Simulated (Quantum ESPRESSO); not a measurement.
# How volume moves the moments of CoTe2 (Mattagamite), part 2 of 2

How does volume change the magnetic state of CoTe2 (Mattagamite)?

Quantum ESPRESSO 7.5; PBE with U = 3.5 eV on Co d (ortho-atomic projectors); plane waves with GBRV 1.5 PBE potentials, no spin-orbit coupling.

So far, absolute magnetization (μB): step 2 (volume 0.92, ferro ++) 2.85; step 3 (volume 0.92, antiferro +-) 2.44.

The database entry behind the starting cell is an old determination (1938), so it need not match the best structure at ambient conditions.

**4. Volume 0.92, no spin polarisation**

pw.in reads:

```
&CONTROL
  calculation = 'scf'
  prefix = 'pwscf'
  outdir = './tmp'
  pseudo_dir = './pseudo'
  disk_io = 'nowf'
  tprnfor = .true.
  tstress = .true.
/
&SYSTEM
  ibrav = 0
  celldm(1) = 8
  nat = 6
  ntyp = 2
  ecutwfc = 40
  ecutrho = 280
  nbnd = 39
  occupations = 'smearing'
  smearing = 'fd'
  degauss = 0.00367493
/
&ELECTRONS
  conv_thr = 1.2d-08
  electron_maxstep = 150
  mixing_beta = 0.3
/
ATOMIC_SPECIES
Co     58.9332 co_pbe_v1.2.uspp.F.UPF
Te    127.6000 te_pbe_v1.uspp.F.UPF
CELL_PARAMETERS alat
   1.2178560559591    0.0000000000000    0.0000000000000
   0.0000000000000    1.4469076476946    0.0000000000000
   0.0000000000000    0.0000000000000    0.8918538406390
ATOMIC_POSITIONS crystal
Co      0.0000000000    0.0000000000    0.0000000000
Co      0.5000000000    0.5000000000    0.5000000000
Te      0.2200000000    0.3600000000    0.0000000000
Te      0.2800000000    0.8600000000    0.5000000000
Te      0.7800000000    0.6400000000    0.0000000000
Te      0.7200000000    0.1400000000    0.5000000000
K_POINTS automatic
6 6 6 0 0 0
HUBBARD {ortho-atomic}
U Co-3d 3.5000
```

Command:

```sh
$ OMP_NUM_THREADS=1 mpirun -n 2 pw.x -nk 2 -in pw.in > pw.out
```

Log:

```text
     [... lines left out ...]
Program PWSCF v.7.5 starts
     [... lines left out ...]
     number of atoms/cell      =            6
     [... lines left out ...]
     number of electrons       =        58.00
     number of Kohn-Sham states=           39
     kinetic-energy cutoff     =      40.0000  Ry
     charge density cutoff     =     280.0000  Ry
     scf convergence threshold =      1.2E-08
     [... lines left out ...]
      8 Sym. Ops., with inversion, found ( 4 have fractional translation)
     [... lines left out ...]
     number of k points=    64  Fermi-Dirac smearing, width (Ry)=  0.0037
     [... lines left out ...]
     iteration # 20     ecut=    40.00 Ry     beta= 0.30
     [... lines left out ...]
     Tr[ns(  1)] =   8.09443
     [... lines left out ...]
     Tr[ns(  2)] =   8.09443
     [... lines left out ...]
     the Fermi energy is    12.1121 ev
!    total energy              =    -702.63183728 Ry
     estimated scf accuracy    <          4.2E-09 Ry
     smearing contrib. (-TS)   =      -0.00308011 Ry
     [... lines left out ...]
     convergence has been achieved in  20 iterations
     [... lines left out ...]
     Total force =     0.025889     Total SCF correction =     0.000007
     [... lines left out ...]
          total   stress  (Ry/bohr**3)                   (kbar)     P=      126.46
     [... lines left out ...]
```

It took 86 s on 2 MPI ranks of Intel Xeon 6975P-C (Granite Rapids), shared host; peak memory 0.45 GiB; 2.9 min of CPU time.

Numbers from this step:

- smearing term TS: 0.04191 eV
- pressure: 12.65 GPa
- final state: non-magnetic (no spin polarisation)

**5. Volume 1.08, ferro ++**

pw.in, as its differences from that of step 4:

```diff
@@ -16,3 +16,3 @@
   ecutrho = 280
-  nbnd = 39
+  nbnd = 42
   occupations = 'smearing'
@@ -20,2 +20,5 @@
   degauss = 0.00367493
+  nspin = 2
+  starting_magnetization(1) = 0.1765
+  starting_magnetization(2) = 0
 /
@@ -30,5 +33,5 @@
 CELL_PARAMETERS alat
-   1.2178560559591    0.0000000000000    0.0000000000000
-   0.0000000000000    1.4469076476946    0.0000000000000
-   0.0000000000000    0.0000000000000    0.8918538406390
+   1.2847183759858    0.0000000000000    0.0000000000000
+   0.0000000000000    1.5263452805048    0.0000000000000
+   0.0000000000000    0.0000000000000    0.9408180976377
 ATOMIC_POSITIONS crystal
```

Log:

```text
     [... lines left out ...]
Program PWSCF v.7.5 starts
     [... lines left out ...]
     number of atoms/cell      =            6
     [... lines left out ...]
     number of electrons       =        58.00
     number of Kohn-Sham states=           42
     kinetic-energy cutoff     =      40.0000  Ry
     charge density cutoff     =     280.0000  Ry
     scf convergence threshold =      1.2E-08
     [... lines left out ...]
      8 Sym. Ops., with inversion, found ( 4 have fractional translation)
     [... lines left out ...]
     number of k points=    64  Fermi-Dirac smearing, width (Ry)=  0.0037
     [... lines left out ...]
     iteration # 22     ecut=    40.00 Ry     beta= 0.30
     [... lines left out ...]
     Magnetic moment per site  (integrated on atomic sphere of radius R)
     atom   1 (R=0.255)  charge= 15.8213  magn=  1.3950
     atom   2 (R=0.255)  charge= 15.8213  magn=  1.3950
     atom   3 (R=0.255)  charge=  2.8721  magn= -0.0988
     atom   4 (R=0.255)  charge=  2.8721  magn= -0.0988
     atom   5 (R=0.255)  charge=  2.8721  magn= -0.0988
     atom   6 (R=0.255)  charge=  2.8721  magn= -0.0988
     [... lines left out ...]
     Tr[ns(  1)] (up, down, total) =   4.64452  3.24109  7.88561
     [... lines left out ...]
     Tr[ns(  2)] (up, down, total) =   4.64452  3.24109  7.88561
     [... lines left out ...]
     the Fermi energy is     9.2482 ev
!    total energy              =    -702.73611278 Ry
     estimated scf accuracy    <          7.4E-09 Ry
     smearing contrib. (-TS)   =      -0.00137284 Ry
     [... lines left out ...]
     total magnetization       =     2.00 Bohr mag/cell
     absolute magnetization    =     3.67 Bohr mag/cell
     convergence has been achieved in  22 iterations
     [... lines left out ...]
     Total force =     0.037160     Total SCF correction =     0.000018
     [... lines left out ...]
          total   stress  (Ry/bohr**3)                   (kbar)     P=        4.41
     [... lines left out ...]
```

The job ended after 3.6 min (2 MPI ranks; peak memory 0.86 GiB).

Read from the output:

```
smearing term TS       : 0.01868 eV
pressure               : 0.4415 GPa
magnetization          : 2.001 μB
absolute magnetization : 3.666 μB
final state            : ferromagnetic
largest moment         : 1.395 μB
```

**6. Trends**

The runs not shown differ from these in the moved quantity alone.

States, by row:

| volume | ferro ++ | antiferro +- | no spin polarisation |
| --- | --- | --- | --- |
| 0.92 | ferromagnetic | antiferromagnetic | non-magnetic |
| 0.96 | ferromagnetic | antiferromagnetic | non-magnetic |
| 1 | ferromagnetic | antiferromagnetic | non-magnetic |
| 1.04 | ferromagnetic | antiferromagnetic | non-magnetic |
| 1.08 | ferromagnetic | antiferromagnetic | non-magnetic |

Largest site moment against volume:

| volume (factor) | ferro ++ (μB) | antiferro +- (μB) |
| --- | --- | --- |
| 0.9200 | 1.15 | 1.00 |
| 0.9600 | 1.21 | 1.13 |
| 1.0000 | 1.28 | 1.25 |
| 1.0400 | 1.34 | 1.35 |
| 1.0800 | 1.39 | 1.44 |

The energy less that of the parallel start by volume; values in meV a seeded atom:

| volume (factor) | antiferro +- | no spin polarisation |
| --- | --- | --- |
| 0.9200 | 133 | 249 |
| 0.9600 | 137 | 306 |
| 1.0000 | 138 | 366 |
| 1.0400 | 137 | 427 |
| 1.0800 | 134 | 488 |

Table of energy over the lowest by volume; values in meV an atom:

| volume (factor) | ferro ++ | antiferro +- | no spin polarisation |
| --- | --- | --- | --- |
| 0.9200 | 154 | 198 | 236 |
| 0.9600 | 81.7 | 127 | 184 |
| 1.0000 | 35.5 | 81.6 | 157 |
| 1.0400 | 9.57 | 55.2 | 152 |
| 1.0800 | 0 | 44.6 | 163 |

**7. Outcome**

```json
{
 "moment, parallel start": "1.15 to 1.39 μB",
 "states met from these starts": "antiferromagnetic and ferromagnetic"
}
```

The moment of the parallel start goes from 1.15 μB at 0.92 to 1.39 μB at 1.08. The net moment of the cell goes from 2 to 2.00 μB. The radius of the spheres follows the nearest distance, so part of the change of the site moments is the spheres'. The largest moment of the start antiferro +- lies between 1.00 and 1.44 μB. The start antiferro +- lies over the parallel one at every finished point, by 133 to 138 meV a seeded atom.

[Logs and program files are shortened in this print: banners, set-up blocks, solver, clock and traceback lines can be left out without a mark of their own.]

[Logs are printed without paths, hosts, clocks, repeated set-up lines and the standing remarks that a program may print on its own settings, such as how far it seeks lower states.]

[Hosts, paths, dates, database ids (printed as entryN), source tags and the programs' standing remarks are cut or masked in the printed files.]

[Where a cell is said to come from a database of computed structures, the database is the Materials Project.]
